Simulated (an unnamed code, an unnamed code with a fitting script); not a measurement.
## PbO (Pca2_1): interlayer binding from LDA to RPA

Do cheaper functionals agree with RPA on interlayer binding of PbO (Pca2_1)?

Calculated with the unnamed code; density functionals and EXX+RPA, plane waves.

In doubt: RPA on norm-conserving files with a d shell is listed as unsure (step 8), so the values of those runs are not to be relied on.

## 1. The starting structure

It takes space group Pca2_1 (No. 29, orthorhombic). The conventional cell has a = 5.791 Å, b = 5.955 Å, c = 5.452 Å, α = 90.00°, β = 90.00°, γ = 90.00°. Nearest to Pb lie 3 O at 2.25 to 2.26 Å. O has 3 Pb at 2.25 to 2.26 Å nearest. Farther neighbours and most contacts between anions are not listed.

The cell and positions are those that the Materials Project relaxed with its own functionals (PBE, PBE+U or r2SCAN), kept fixed. This is not the form that PbO usually takes at ambient conditions. The program's search for lower electronic states was switched off, so nothing shows that the state found is the lowest. Spin-orbit coupling is left out unless a step names it.

## 2. Energy LDA

This step: DFT, LDA, plane waves, PAW.

input.yaml

```yaml
crystal:
  lattice:
    - [0.0, 0.0, 5.4517]
    - [5.79079, 0.0, 0.0]
    - [0.0, 5.95512, 0.0]
  atoms:
    - { symbol: Pb, position: [0.752484, 0.474081, 0.278627] }
    - { symbol: Pb, position: [0.752484, 0.974081, 0.721373] }
    - { symbol: Pb, position: [0.252484, 0.525919, 0.721373] }
    - { symbol: Pb, position: [0.252484, 0.025919, 0.278627] }
    - { symbol: O, position: [0.86705, 0.115667, 0.384477] }
    - { symbol: O, position: [0.86705, 0.615667, 0.615523] }
    - { symbol: O, position: [0.36705, 0.384333, 0.384477] }
    - { symbol: O, position: [0.36705, 0.884333, 0.615523] }
kpoints:
  mp_grid: { grid: [4, 4, 4] }
hamiltonian:
  xc: lda
  pseudopotentials: { kind: paw, source: dft }
scf:
  occupations: { method: fixed }
  n_extra_bands: 6
  lower_state_search: "off"
  convergence: { dr2_threshold: 1.0e-09 }
output:
  eigenvalues: true
```

On the command line:

```sh
$ dft run input.yaml --threads 8 --pin off --max-ram 18432MiB --backend cpu --events-out ev --progress --plain --runs-dir out
```

Numbers of over 12 decimals in the logs are rounded to 6 here.

What it wrote:

```text
scf.n_extra_bands = 6 over 56 filled bands (N_el = 112.0): the run solves 62 bands
Engine: dft, aarch64-unknown-linux-gnu
Pseudopotentials: kind: paw
Pseudopotential: Pb, paw, valence charge 22, recommended cutoff 580 eV (normal), Pb.paw
Pseudopotential: O, paw, valence charge 6, recommended cutoff 930 eV (normal), O.paw
Functional definition: SPW92
  exchange = slater_x
  correlation = pw_c
Crystal: 8 atoms, lattice volume = 188.001 Å³
Basis set: ecut = 930 eV, 12107 PW (Γ)
Bands: 62, of which v1, the nominal top of the filled ones, is band 56 counted from 1 (55 counted from 0)
Symmetry: 4 space group operations
Space group: Pca21 (ITA 29), of the structure as read, at distance tolerance 5.7e-5 Å
k-points: 27 of 64 (time reversal used)
Non-local potential: Pb, projectors of the file, l = 0: 3, l = 1: 3, l = 2: 3, l = 3: 2
Non-local potential: O, projectors of the file, l = 0: 2, l = 1: 2, l = 2: 1
PAW form: soft (Blöchl's): semilocal exchange-correlation on the pseudo side does not see the compensation charge
PAW frozen core: Pb, regenerated for the run's functional, and the local potential with it (the file was generated under x = pbe(κ = 0.804, μ = 0.219515), c = pbe(β = 0.066725))
PAW frozen core: O, regenerated for the run's functional, and the local potential with it (the file was generated under x = pbe(κ = 0.804, μ = 0.219515), c = pbe(β = 0.066725))
PAW one-centre angular grid: Pb, 590 points (default); XC on 64 Gauss nodes
PAW one-centre angular grid: O, 110 points (default); XC on 64 Gauss nodes
Initial density: superposition of atomic densities (chi_scale 0.1, normalization cell, long waves kept (reshape's long-wave potential 0.22 eV rms))
Initial wavefunctions: pseudopotential atomic-orbital guess
Functional: x = slater, c = lda
SCF iter   1: F=—  HF=-62165.754845 eV  |F-HF|=—  |Δ(HF+E_count)|=         —  Δρ=3.72e-2  dr2=2.75e0  ethr=3.10e-3  ⟨swp⟩=5.0  Hψ=4918  notcnv=0  defer=98
preconditioner: auto → Resta (q_TF=auto, 2.503 Å⁻¹)  ε∞=3.7  [insulator: Δε(μ)=2.604 eV  Ē_g=14.813 eV  n_scr=48 (ndim 8)  ℏωp=24.2 eV  f_vac=0.090  ε∞_Penn≈3.7]
SCF iter   2: F=—  HF=-62165.050355 eV  |F-HF|=—  |Δ(HF+E_count)|=   7.04e-1  Δρ=2.14e-2  dr2=6.15e-1  ethr=2.45e-3  ⟨swp⟩=3.0  Hψ=3169  notcnv=0  defer=98
SCF iter   3: F=—  HF=-62164.949397 eV  |F-HF|=—  |Δ(HF+E_count)|=   1.01e-1  Δρ=1.25e-2  dr2=3.52e-1  ethr=5.49e-4  ⟨swp⟩=2.2  Hψ=2648  notcnv=0  defer=98
SCF iter   4: F=—  HF=-62164.886762 eV  |F-HF|=—  |Δ(HF+E_count)|=   6.26e-2  Δρ=3.18e-3  dr2=1.45e-2  ethr=3.14e-4  ⟨swp⟩=2.0  Hψ=2354  notcnv=0  defer=103
SCF iter   5: F=—  HF=-62164.887096 eV  |F-HF|=—  |Δ(HF+E_count)|=   3.34e-4  Δρ=6.10e-4  dr2=6.07e-4  ethr=1.29e-5  ⟨swp⟩=2.1  Hψ=2206  notcnv=0  defer=104
SCF iter   6: F=—  HF=-62164.887452 eV  |F-HF|=—  |Δ(HF+E_count)|=   3.56e-4  Δρ=8.39e-5  dr2=1.21e-5  ethr=5.42e-7  ⟨swp⟩=2.0  Hψ=2073  notcnv=0  defer=104
SCF iter   7: F=—  HF=-62164.887459 eV  |F-HF|=—  |Δ(HF+E_count)|=   7.50e-6  Δρ=2.21e-5  dr2=9.09e-7  ethr=1.08e-8  ⟨swp⟩=2.4  Hψ=2653  notcnv=0  defer=49
SCF iter   8: F=—  HF=-62164.887502 eV  |F-HF|=—  |Δ(HF+E_count)|=   4.26e-5  Δρ=5.86e-6  dr2=7.09e-8  ethr=8.12e-10  ⟨swp⟩=2.0  Hψ=2697  notcnv=0  defer=49
SCF iter   9: F=—  HF=-62164.887502 eV  |F-HF|=—  |Δ(HF+E_count)|=   9.60e-9  Δρ=1.42e-6  dr2=3.45e-9  ethr=6.33e-11  ⟨swp⟩=2.0  Hψ=2780  notcnv=0  defer=49
SCF iter  10: F=-62164.887502 eV  HF=-62164.887502 eV  |F-HF|=1.46e-11  |Δ(HF+E_count)|=   1.34e-9  Δρ=3.11e-7  dr2=1.31e-10  ethr=1.00e-12  ⟨swp⟩=9.4  Hψ=6098  notcnv=0
SCF 1 converged in 10 iterations: F = -62164.887502 eV  dr2 = 1.31e-10
[...]
SCF converged after 10 iterations
Free energy (F): -62164.887502 eV
Harris-Foulkes:  -62164.887502 eV  (|F-HF|=1.46e-11)
Internal energy: -62164.887502 eV  (E = F + TS)
E sigma→0 (E₀):  -62164.887502 eV
Fermi energy:    7.049680 eV
--- Per-component energies (eV) ---
  E_band       = -3074.267738
  E_kinetic    = 4148.762933
  E_local      = -25680.486243  (includes V_loc(G=0)·N_el)
  E_nonlocal   = 5956.569237
  E_hartree    = 8547.973511
  E_xc         = -1294.216995
  E_vxc        = -1604.769622  (∫ρ·V_xc dr)
  E_paw        = -41380.550460  (= ΣΔE_a)
  E_vpaw       = -2990.290509  (= ΣTr[D̂ρ^β])
  E_aug_tail   = 0.000055  (compensation charges beyond the density's cutoff)
  E_ewald      = -12465.964736
  E_core_change = 3.025196  (= ΣΔE_core)
  E_smearing   = -0.000000  (= −TS)
  E_closure    = 0.000000  (closes the sum)
  Σ components = -62164.887502   (vs F -62164.887502, Δ=0.00e0)
--- Band table (eV; the first three rows and the last of 27) ---
  k-point 0: bands = [... 52 lower, 5.8838, 6.0492, 6.5227, 7.0497, 9.8622, 10.1839, 10.2586, 11.5346, ... 2 higher]
  k-point 1: bands = [... 52 lower, 6.0832, 6.1420, 6.6851, 6.8946, 9.5765, 10.1056, 11.0028, 11.7622, ... 2 higher]
  k-point 2: bands = [... 52 lower, 6.2320, 6.3892, 6.5753, 6.8372, 10.2755, 10.2994, 10.3299, 11.3551, ... 2 higher]
  k-point 26: bands = [... 52 lower, 6.2185, 6.2185, 6.2185, 6.2185, 9.3733, 9.3733, 9.3733, 9.3733, ... 2 higher]
```

Run time: 10 s. Hardware: 8 threads of Arm Neoverse V1, shared host; peak memory 2.1 GiB.

Total energy -62164.8875 eV.

## 3. Energy r2SCAN

The meta-GGA depends on the orbitals through the kinetic-energy density, which usually opens the gap somewhat.

This step: DFT, r2SCAN, plane waves, PAW.

Edit input.yaml of step 2 so:

```diff
@@ -17,3 +17,3 @@
 hamiltonian:
-  xc: lda
+  xc: r2scan
   pseudopotentials: { kind: paw, source: dft }
```

What it wrote:

```text
[...]
Crystal: 8 atoms, lattice volume = 188.001 Å³
Basis set: ecut = 1050 eV, 14557 PW (Γ), exchange–correlation on 288×288×288 points (64 copies of the dense FFT grid, shifted against one another)
Bands: 62, of which v1, the nominal top of the filled ones, is band 56 counted from 1 (55 counted from 0)
Symmetry: 4 space group operations
[...]
k-points: 27 of 64 (time reversal used)
[...]
--- Band table (eV; the first three rows and the last of 27) ---
  k-point 0: bands = [... 52 lower, 5.9864, 6.0823, 6.5970, 7.1664, 10.4033, 10.7301, 10.8645, 12.1556, ... 2 higher]
  k-point 1: bands = [... 52 lower, 6.1154, 6.2395, 6.7568, 6.9912, 10.1453, 10.6657, 11.6082, 12.3801, ... 2 higher]
  k-point 2: bands = [... 52 lower, 6.2517, 6.4835, 6.6636, 6.9065, 10.8227, 10.8549, 10.9665, 12.0148, ... 2 higher]
  k-point 26: bands = [... 52 lower, 6.3120, 6.3120, 6.3120, 6.3120, 9.9087, 9.9087, 9.9087, 9.9087, ... 2 higher]
[key lines of the parts left out:]
SCF converged after 10 iterations
Free energy (F): -63494.819030 eV
Fermi energy:    7.166384 eV
```

The job ended after 26 s (8 threads; peak memory 3.5 GiB).

Total energy -63494.8190 eV.

## 4. Energy r2SCAN+rVV10

This step: DFT, r2SCAN with rVV10, plane waves, PAW.

Edit input.yaml of step 3 so:

```diff
@@ -19,2 +19,3 @@
   pseudopotentials: { kind: paw, source: dft }
+  dispersion: rvv10
 scf:
```

What it wrote:

```text
[...]
Crystal: 8 atoms, lattice volume = 188.001 Å³
Basis set: ecut = 1050 eV, 14557 PW (Γ), exchange–correlation on 288×300×320 points (64 copies of the dense FFT grid, shifted against one another)
Bands: 62, of which v1, the nominal top of the filled ones, is band 56 counted from 1 (55 counted from 0)
Symmetry: 4 space group operations
[...]
k-points: 27 of 64 (time reversal used)
[...]
--- Band table (eV; the first three rows and the last of 27) ---
  k-point 0: bands = [... 52 lower, 5.9569, 6.0462, 6.5649, 7.1399, 10.3287, 10.6567, 10.7974, 12.0891, ... 2 higher]
  k-point 1: bands = [... 52 lower, 6.0790, 6.2120, 6.7276, 6.9624, 10.0694, 10.5889, 11.5376, 12.3226, ... 2 higher]
  k-point 2: bands = [... 52 lower, 6.2171, 6.4584, 6.6281, 6.8798, 10.7424, 10.7764, 10.9019, 11.9571, ... 2 higher]
  k-point 26: bands = [... 52 lower, 6.2839, 6.2839, 6.2839, 6.2839, 9.8372, 9.8372, 9.8372, 9.8372, ... 2 higher]
[key lines of the parts left out:]
SCF converged after 10 iterations
Free energy (F): -63480.409757 eV
Fermi energy:    7.139915 eV
```

Run time: 44 s. Hardware: 8 threads; peak memory 3.7 GiB.

Total energy -63480.4098 eV.

## 5. Energy r2SCAN-D4

This step: DFT, r2SCAN with D4 dispersion, plane waves, PAW.

Edit input.yaml of step 4 so:

```diff
@@ -19,3 +19,3 @@
   pseudopotentials: { kind: paw, source: dft }
-  dispersion: rvv10
+  dispersion: d4
 scf:
```

What it wrote:

```text
[...]
Crystal: 8 atoms, lattice volume = 188.001 Å³
Basis set: ecut = 1050 eV, 14557 PW (Γ), exchange–correlation on 288×288×288 points (64 copies of the dense FFT grid, shifted against one another)
Bands: 62, of which v1, the nominal top of the filled ones, is band 56 counted from 1 (55 counted from 0)
Symmetry: 4 space group operations
[...]
k-points: 27 of 64 (time reversal used)
[...]
--- Band table (eV; the first three rows and the last of 27) ---
  k-point 0: bands = [... 52 lower, 5.9864, 6.0823, 6.5970, 7.1664, 10.4033, 10.7301, 10.8645, 12.1556, ... 2 higher]
  k-point 1: bands = [... 52 lower, 6.1154, 6.2395, 6.7568, 6.9912, 10.1453, 10.6657, 11.6082, 12.3801, ... 2 higher]
  k-point 2: bands = [... 52 lower, 6.2517, 6.4835, 6.6636, 6.9065, 10.8227, 10.8549, 10.9665, 12.0148, ... 2 higher]
  k-point 26: bands = [... 52 lower, 6.3120, 6.3120, 6.3120, 6.3120, 9.9087, 9.9087, 9.9087, 9.9087, ... 2 higher]
[key lines of the parts left out:]
SCF converged after 10 iterations
Free energy (F): -63495.546995 eV
Fermi energy:    7.166384 eV
```

It took 25 s on 8 threads; peak memory 3.5 GiB; 3.3 min of CPU time.

Total energy -63495.5470 eV.

## 6. Energy HSE06

The screened hybrid is the usual rung above semilocal functionals: a quarter of exact exchange, cut off beyond a few ångström.

This step: DFT, HSE06, plane waves, PAW.

Edit input.yaml of step 5 so:

```diff
@@ -15,7 +15,6 @@
 kpoints:
-  mp_grid: { grid: [4, 4, 4] }
+  mp_grid: { grid: [2, 2, 2] }
 hamiltonian:
-  xc: r2scan
+  xc: hse06
   pseudopotentials: { kind: paw, source: dft }
-  dispersion: d4
 scf:
```

What it wrote:

```text
[...]
exact exchange: scf.exx.singularity resolves to wigner_seitz, which cuts the screened interaction at the faces of the exchange supercell's Wigner-Seitz cell, so that each pair interacts once, at the shortest of its separations (the periodic images that this leaves out come, for a point-like exchange hole, to about 0.002 eV on a filled level). The cut falls within the interaction's reach, and what an exchange supercel [...]
[...]
Fermi energy:    6.823066 eV
[...]
--- Band table (eV; the first three rows and the last of 8) ---
  k-point 0: bands = [... 52 lower, 5.4056, 5.6244, 6.1156, 6.8231, 10.5835, 10.9046, 11.0400, 12.4234, ... 2 higher]
  k-point 1: bands = [... 52 lower, 5.5818, 6.1202, 6.1815, 6.4461, 11.0024, 11.0410, 11.1838, 12.2505, ... 2 higher]
  k-point 2: bands = [... 52 lower, 5.4160, 5.4160, 6.1959, 6.1959, 11.8225, 11.8225, 12.0420, 12.0420, ... 2 higher]
  k-point 7: bands = [... 52 lower, 5.8964, 5.8964, 5.8964, 5.8964, 10.0647, 10.0647, 10.0647, 10.0647, ... 2 higher]
[key lines of the parts left out:]
Free energy (F): -63450.655664 eV
```

The job ended after 79 s (8 threads; peak memory 11 GiB).

Total energy -63450.6557 eV.

## 7. Energy HSE06-D3(BJ)

This step: DFT, HSE06 with D3(BJ) dispersion, plane waves, PAW.

Edit input.yaml of step 6 so:

```diff
@@ -19,2 +19,3 @@
   pseudopotentials: { kind: paw, source: dft }
+  dispersion: d3bj
 scf:
```

What it wrote:

```text
[...]
Crystal: 8 atoms, lattice volume = 188.001 Å³
Basis set: ecut = 930 eV, 12107 PW (Γ)
Bands: 62, of which v1, the nominal top of the filled ones, is band 56 counted from 1 (55 counted from 0)
Symmetry: 4 space group operations
[...]
k-points: 8
[...]
SCF iter   1: F=—  HF=-63443.782222 eV  |F-HF|=—  |Δ(HF+E_count)|=         —  Δρ=4.15e-2  dr2=3.66e0  ethr=1.00e-1  ⟨swp⟩=3.8  Hψ=1294  notcnv=0
[...]
Fermi energy:    6.823066 eV
[...]
--- Band table (eV; the first three rows and the last of 8) ---
  k-point 0: bands = [... 52 lower, 5.4056, 5.6244, 6.1156, 6.8231, 10.5835, 10.9046, 11.0400, 12.4234, ... 2 higher]
  k-point 1: bands = [... 52 lower, 5.5818, 6.1202, 6.1815, 6.4461, 11.0024, 11.0410, 11.1838, 12.2505, ... 2 higher]
  k-point 2: bands = [... 52 lower, 5.4160, 5.4160, 6.1959, 6.1959, 11.8225, 11.8225, 12.0420, 12.0420, ... 2 higher]
  k-point 7: bands = [... 52 lower, 5.8964, 5.8964, 5.8964, 5.8964, 10.0647, 10.0647, 10.0647, 10.0647, ... 2 higher]
[key lines of the parts left out:]
Free energy (F): -63452.814650 eV
```

The job ended after 79 s (8 threads; peak memory 12 GiB).

Total energy -63452.8146 eV.

## 8. Energy RPA

The RPA correlation energy is summed at several response cutoffs, since it converges slowly from above.

This step: EXX+RPA on LDA, plane waves, norm-conserving pseudopotentials.

Edit input.yaml of step 7 so:

```diff
@@ -17,8 +17,6 @@
 hamiltonian:
-  xc: hse06
-  pseudopotentials: { kind: paw, source: dft }
-  dispersion: d3bj
+  xc: lda
+  pseudopotentials: { kind: nc, xc_functional: pbe }
 scf:
   occupations: { method: fixed }
-  n_extra_bands: 6
   lower_state_search: "off"
@@ -26,2 +24,8 @@
 output:
-  eigenvalues: true
+  rpa_energy:
+    ecut_chi_ladder: [108, 126, 144, 162, 180]
+    long_wavelength: optical_limit
+    n_empty_bands: 364
+basis:
+  ecutwfc: 1240.0
+  xc_grid: 3
```

What it wrote:

```text
[...]
Crystal: 8 atoms, lattice volume = 188.001 Å³
Basis set: ecut = 1240 eV, 18617 PW (Γ), exchange–correlation on 192×216×216 points (27 copies of the dense FFT grid, shifted against one another)
Bands: 48, of which v1, the nominal top of the filled ones, is band 40 counted from 1 (39 counted from 0)
Symmetry: 4 space group operations
[...]
k-points: 8
[...]
SCF iter   1: F=—  HF=-10835.352283 eV  |F-HF|=—  |Δ(HF+E_count)|=         —  Δρ=3.56e-2  dr2=2.23e0  ethr=3.10e-3  ⟨swp⟩=11.5  Hψ=2634  notcnv=0  defer=39
[...]
SCF iter  10: F=-10834.627881 eV  HF=-10834.627881 eV  |F-HF|=6.88e-10  |Δ(HF+E_count)|=  7.49e-10  Δρ=9.43e-7  dr2=9.53e-10  ethr=1.25e-12  ⟨swp⟩=36.0  Hψ=4845  notcnv=0
SCF 1 converged in 10 iterations: F = -10834.627881 eV  dr2 = 9.53e-10
NSCF: frozen V_eff on 8 k-points
EXX+RPA screening: q 1/8 (q-point 2)
EXX+RPA screening: q 2/8 (q-point 3)
EXX+RPA screening: q 3/8 (q-point 4)
EXX+RPA screening: q 4/8 (q-point 5)
EXX+RPA screening: q 5/8 (q-point 6)
EXX+RPA screening: q 6/8 (q-point 7)
EXX+RPA screening: q 7/8 (q-point 8)
EXX+RPA screening: q 8/8 (q-point 1)
SCF converged after 10 iterations
Free energy (F): -10834.627881 eV
[...]
Internal energy: -10834.627881 eV  (E = F + TS)
E sigma→0 (E₀):  -10834.627881 eV
Fermi energy:    5.929631 eV
[...]
--- Band table (eV; the first three rows and the last of 8) ---
  k-point 0: bands = [... 36 lower, 4.7543, 4.9162, 5.3979, 5.9296, 8.7242, 9.0476, 9.1128, 10.3933, ... 4 higher]
  k-point 1: bands = [... 36 lower, 5.1021, 5.2635, 5.4507, 5.7161, 9.1471, 9.1691, 9.1954, 10.1979, ... 4 higher]
  k-point 2: bands = [... 36 lower, 4.7877, 4.7877, 5.3441, 5.3441, 9.8259, 9.8259, 10.0992, 10.0992, ... 4 higher]
  k-point 7: bands = [... 36 lower, 5.0905, 5.0905, 5.0905, 5.0905, 8.2253, 8.2253, 8.2253, 8.2253, ... 4 higher]
--- EXX+RPA: 2×2×2 mesh (8 irreducible q, 64/64 k–q pairs), 404 bands' worth read of 409 solved (the sum completed by the states above those read; Γ's head and wings end at those read), 40 occupied, 13 frequency nodes, the response taken to reach 918.2 eV, pair-density box ratio 4, q→0 included in E_x (Coulomb truncated on the Wigner–Seitz cell) and E_c (k·p head, wings) ---
  smallest occupied→empty transition 2.296e0 eV, smallest direct gap 2.795e0 eV
  indirect gap at most 2.296e0 eV, over 8 k-points of the mesh
  E_x                     =      -937.084576 eV
  E_xc[n_v+n_c], E_xc[n_v] =     -4035.691938, -1158.527714 eV (parent functional, the pass's orbitals; any nonlocal part keeps n_c)
  E_c ladder  E_cut^χ (eV)   ⟨N_G⟩      E_cut^sphere (eV)      E_c (eV)
                  108.00      477.6            107.77        -97.801217
                  126.00      602.4            125.80       -103.382484
                  144.00      740.6            144.38       -107.986666
                  162.00      882.4            162.26       -111.605341
                  180.00     1027.6            179.61       -114.551340
  E_c(E_cut→∞)            =      -128.513858 ± 0.886729 eV  (E_cut^-3/2 fit over 5 rungs)
  S(q), 6 of 7 wave vectors   |q| (1/Å)       S_0(q)   S_0 (bands read)   S_RPA(q)   (top rung; structure_factors; the frequency nodes sum S_0 to within 8.1e-4)
    ( 0.0000,  0.0000,  0.5000)    0.52754     0.068883           0.062120   0.037633
    ( 0.0000,  0.5000,  0.0000)    0.54252     0.073315           0.066162   0.040387
    ( 0.5000,  0.0000,  0.0000)    0.57626     0.081637           0.073606   0.045364
    ( 0.0000,  0.5000,  0.5000)    0.75672     0.128917           0.115162   0.075822
    ( 0.5000,  0.0000,  0.5000)    0.78127     0.136752           0.122141   0.080772
    ( 0.5000,  0.5000,  0.0000)    0.79145     0.141279           0.126285   0.082832
  core–valence xc dropped  : E_EXX =     -7736.020518 eV   E_EXX+RPA =     -7864.534376 eV
  core–valence xc semilocal: E_EXX =    -10613.184742 eV   E_EXX+RPA =    -10741.698600 eV
```

It took 5.9 min on 8 threads; peak memory 7.7 GiB; 46 min of CPU time.

Numbers from this step:

- exact exchange energy: -937.0846 eV
- RPA correlation energy: -128.5139 eV

Extrapolated from these cutoffs, the correlation energy is -16.06 eV per atom (fit error 0.11); such a limit moves with the range of cutoffs.

RPA ladder, by row:

| response cutoff (eV) | mean plane waves | sphere-equivalent cutoff (eV) | correlation energy (eV) |
| --- | --- | --- | --- |
| 108 | 477.6 | 107.8 | -97.8 |
| 126 | 602.4 | 125.8 | -103.4 |
| 144 | 740.6 | 144.4 | -108 |
| 162 | 882.4 | 162.3 | -111.6 |
| 180 | 1028 | 179.6 | -114.6 |

(Continued in part 2 of 2.)

[Paths, hosts, dates, memory and timing lines, banners, echoed tables and standing remarks are left out of the program output.]

[Logs are printed without paths, hosts, clocks, repeated set-up lines and the standing remarks that a program may print on its own settings, such as how far it seeks lower states.]

[Runs of the session that timed out or met a known fault of the program may be left out.]

[Hosts, paths, dates, database ids (printed as entryN), source tags and the programs' standing remarks are cut or masked in the printed files.]
